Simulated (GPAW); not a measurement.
**K2S (Fm-3m): G0W0 on several meshes in GPAW**

How does the mesh move the gap of K2S (Fm-3m)?

Calculated with GPAW 26.7.0; PBE and many-body steps on it, plane waves.

This is a report of a sequence of runs, with most program output left out.

### 1. The starting structure

It takes space group Fm-3m (No. 225, cubic). The conventional cell has a = 7.391 Å, b = 7.391 Å, c = 7.391 Å, α = 90.00°, β = 90.00°, γ = 90.00°. Nearest to K lie 4 S at 3.20 Å. Nearest to S lie 8 K at 3.20 Å. Farther neighbours and most contacts between anions are not listed.

As a file:

```xyz
3
Lattice="0.0000 3.6955 3.6955 3.6955 0.0000 3.6955 3.6955 3.6955 0.0000" Properties=species:S:1:pos:R:3 pbc="T T T"
K     1.8477    1.8477    1.8477
K     5.5432    5.5432    5.5432
S     0.0000    0.0000    0.0000
```

The cell and positions come from the Crystallography Open Database and are kept as given unless a step says otherwise.

### 2. Empty states on the mesh, 4×4×4 mesh, 349 bands

This step: GPAW 26.7.0; DFT, PBE, plane waves, PAW.

The sums over transitions need many empty states on a uniform mesh; this step solves for them.

File run.py:

```python
import json
import numpy as np
from gpaw.mpi import world
from gpaw import GPAW

calc = GPAW('gs.gpw').fixed_density(kpts={'size': (4, 4, 4), 'gamma': True},
    parallel={'domain': 1, 'band': 1},
    txt='nscf.txt')
calc.diagonalize_full_hamiltonian(nbands=349)
calc.write('full.gpw', mode='all')
res = {}
kpts = calc.get_ibz_k_points()
res['kpts'] = kpts
res['eigenvalues'] = [calc.get_eigenvalues(kpt=k) for k in range(len(kpts))]
res['n_electrons'] = calc.get_number_of_electrons()

if world.rank == 0:
    with open('result.json', 'w') as f:
        json.dump(res, f, default=lambda x: x.tolist())
```

Run with:

```bash
mpirun -n 4 gpaw python run.py
```

Wall time 24 s (4 MPI ranks of Arm Neoverse V2, shared host); peak memory 2.2 GiB; 94 s of CPU time.

Numbers from this step:

```
gap                                                           : 2.399 eV
k of the valence top                                          : 0.5, 0.5, 0
k of the conduction bottom                                    : 0, 0, 0
least direct gap                                              : 2.596 eV
k points computed                                             : 8
lowest point of the top converged band, above the valence top : 122.9877 eV
```

On this mesh the gap is 2.399 eV.

### 3. 4×4×4

G0W0 replaces the xc potential by the self-energy, built once from these orbitals. Only a window of levels is corrected, while the sums run over the empty bands that the input names.

This step: G0W0 on PBE, plane waves, PAW.

File run.py:

```python
import json
import numpy as np
from gpaw.mpi import world
from gpaw.response.g0w0 import G0W0

gw = G0W0('full.gpw',
    filename='gw',
    kpts=[0, 5],
    bands=(10, 14),
    ecut=78,
    nbands=157,
    integrate_gamma='WS',
    ppa=True)
gw.calculate()
res = {mode: {k: v for k, v in r.items() if k != 'sigma_eskwn'}
       for mode, r in gw.all_results.items()}

if world.rank == 0:
    with open('result.json', 'w') as f:
        json.dump(res, f, default=lambda x: x.tolist())
```

Run with:

```bash
mpirun -n 4 gpaw python run.py
```

The job ended after 52 s (4 MPI ranks; peak memory 1.4 GiB; 3.5 min of CPU time).

This step gave:

- G0W0 gap on the points computed: 3.883 eV
- least direct G0W0 gap on the computed points: 4.075 eV
- Z at the valence top: 0.7934
- Z at the conduction bottom: 0.8534
- starting gap on the mesh: 2.399 eV
- k of the valence top: 0.5, 0.5, 0
- k of the conduction bottom: 0, 0, 0

The gap on the mesh goes from 2.40 eV to 3.88 eV, a correction of +1.48 eV.

### 4. Empty states on the mesh, 2×2×2 mesh, 167 bands

This step: DFT, PBE, plane waves, PAW.

File run.py:

```python
import json
import numpy as np
from gpaw.mpi import world
from gpaw import GPAW

calc = GPAW('gs.gpw').fixed_density(kpts={'size': (2, 2, 2), 'gamma': True},
    parallel={'domain': 1, 'band': 1},
    txt='nscf.txt')
calc.diagonalize_full_hamiltonian(nbands=167)
calc.write('full.gpw', mode='all')
res = {}
kpts = calc.get_ibz_k_points()
res['kpts'] = kpts
res['eigenvalues'] = [calc.get_eigenvalues(kpt=k) for k in range(len(kpts))]
res['n_electrons'] = calc.get_number_of_electrons()

if world.rank == 0:
    with open('result.json', 'w') as f:
        json.dump(res, f, default=lambda x: x.tolist())
```

Run with:

```bash
mpirun -n 3 gpaw python run.py
```

Wall time 13 s (3 MPI ranks); peak memory 1.4 GiB.

Numbers from this step:

| Item | Value |
| --- | --- |
| gap | 2.399 eV |
| k of the valence top | 0.5, 0.5, 0 |
| k of the conduction bottom | 0, 0, 0 |
| least direct gap | 2.596 eV |
| k points computed | 3 |
| lowest point of the top converged band, above the valence top | 69.3928 eV |

On this mesh the gap is 2.399 eV.

### 5. 2×2×2

This step: G0W0 on PBE, plane waves, PAW.

File run.py:

```python
import json
import numpy as np
from gpaw.mpi import world
from gpaw.response.g0w0 import G0W0

gw = G0W0('full.gpw',
    filename='gw',
    kpts=[0, 1],
    bands=(10, 14),
    ecut=78,
    nbands=157,
    integrate_gamma='WS',
    ppa=True)
gw.calculate()
res = {mode: {k: v for k, v in r.items() if k != 'sigma_eskwn'}
       for mode, r in gw.all_results.items()}

if world.rank == 0:
    with open('result.json', 'w') as f:
        json.dump(res, f, default=lambda x: x.tolist())
```

Run with:

```bash
mpirun -n 4 gpaw python run.py
```

The job ended after 8.7 s (4 MPI ranks; peak memory 1.1 GiB; 34 s of CPU time).

Numbers from this step:

```yaml
g0w0_gap_on_the_points_computed: 3.964 eV
least_direct_g0w0_gap_on_the_computed_points: 4.169 eV
z_at_the_valence_top: 0.7949
z_at_the_conduction_bottom: 0.8474
starting_gap_on_the_mesh: 2.399 eV
k_of_the_valence_top: 0.5, 0.5, 0
k_of_the_conduction_bottom: 0, 0, 0
```

Against G0W0 in GPAW (4×4×4 mesh, 157 bands, screening to 78 eV, Godby-Needs plasmon pole), the gap moves by +0.081 eV.

### 6. The runs together

Times are wall times on 4 MPI ranks of Arm Neoverse V2, shared host, good to a factor of about two.

```csv
run,mesh,bands,screening cutoff (eV),DFT gap (eV),gap on the mesh (eV),direct (eV),time
4×4×4,4×4×4,157,78,2.399,3.883,4.075,52 s
2×2×2,2×2×2,157,78,2.399,3.964,4.169,8.7 s
```

### 7. Results

```json
{
  "4×4×4": "3.883 eV",
  "2×2×2": "3.964 eV",
  "known limits": "not at the basis limit; coarse k mesh"
}
```

What this shows: 2×2×2: +0.081 eV against 4×4×4. Bands and cutoff are finite, so the gap is not at the basis limit. The miss can reach some tenths of an eV and take either sign; the mesh is an error of its own. These stock PAW sets were not made for GW. In the G0W0 runs levels were corrected at 2 k points alone, so a gap called «on the mesh» is the least over those, and an edge elsewhere would be missed.

[Paths, hosts, dates, memory and timing lines, banners, echoed tables and standing remarks are left out of the program output.]

[Logs are printed without paths, hosts, clocks, repeated set-up lines and the standing remarks that a program may print on its own settings, such as how far it seeks lower states.]

[Runs of the session that timed out or met a known fault of the program may be left out.]

[Hosts, paths, dates, database ids (printed as entryN), source tags and the programs' standing remarks are cut or masked in the printed files.]
